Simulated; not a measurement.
All by the program, LDA, independent particles, without spin-orbit coupling, without spin polarisation; meshes and broadenings differ.

Question: Order these by Drude plasma energy along the first axis, lowest first.
A. AlCo (Pm-3m), 11.2 Å³ an atom
B. AlRu (Pm-3m), 13.4 Å³ an atom
C. Al (Fm-3m), 16.6 Å³ an atom
D. Co2Si (Pnma), 10.9 Å³ an atom

Answer: D (2.15 eV), A (4.15 eV), B (7.77 eV), C (12.60 eV).

For reference: AlCo, a metal, with a Drude term, main peak of the conductivity above 1 eV at 4.98 eV; AlRu, a metal, with a Drude term, main peak of the conductivity above 1 eV at 9.08 eV; Co2Si, a metal, with a Drude term, main peak of the conductivity above 1 eV at 6.28 eV; Al, a metal, with a Drude term, main peak of the conductivity above 1 eV at 1.45 eV.

Wall times in the study that this comes from, which may hold more runs than are used here (cutoff 420 eV), on shared hosts:

| run | level | formula | atoms | k-mesh | dense mesh | hardware | wall time |
| --- | --- | --- | --- | --- | --- | --- | --- |
| SCF and bands | PBE | AlCo | 2 | 8×8×8 | – | 4 threads of Intel Xeon 6975P-C (Granite Rapids) | 1.2 s |
| SCF and optical response | LDA | AlCo | 2 | 10×10×10 | 12×12×12 | 4 threads of Intel Xeon 6975P-C (Granite Rapids) | 7.5 s |
| SCF and bands | PBE | AlRu | 2 | 8×8×8 | – | 4 threads of Intel Xeon 6975P-C (Granite Rapids) | 0.42 s |
| SCF and optical response | LDA | AlRu | 2 | 10×10×10 | 12×12×12 | 4 threads of Intel Xeon 6975P-C (Granite Rapids) | 7.8 s |
| SCF and bands | PBE | Co2Si | 12 | 5×6×3 | – | 4 threads of Arm Neoverse N1 | 21 s |
| SCF and optical response | LDA | Co2Si | 12 | 5×6×3 | 4×6×4 | 4 threads of Arm Neoverse N1 | 22 min |
| SCF and bands | PBE | Al | 1 | 9×9×9 | – | 4 threads of Intel Xeon Platinum 8375C at 2.90GHz (Ice Lake) | 1.6 s |
| SCF and optical response | LDA | Al | 1 | 12×12×12 | 14×14×14 | 4 threads of Intel Xeon Platinum 8375C at 2.90GHz (Ice Lake) | 4.3 s |
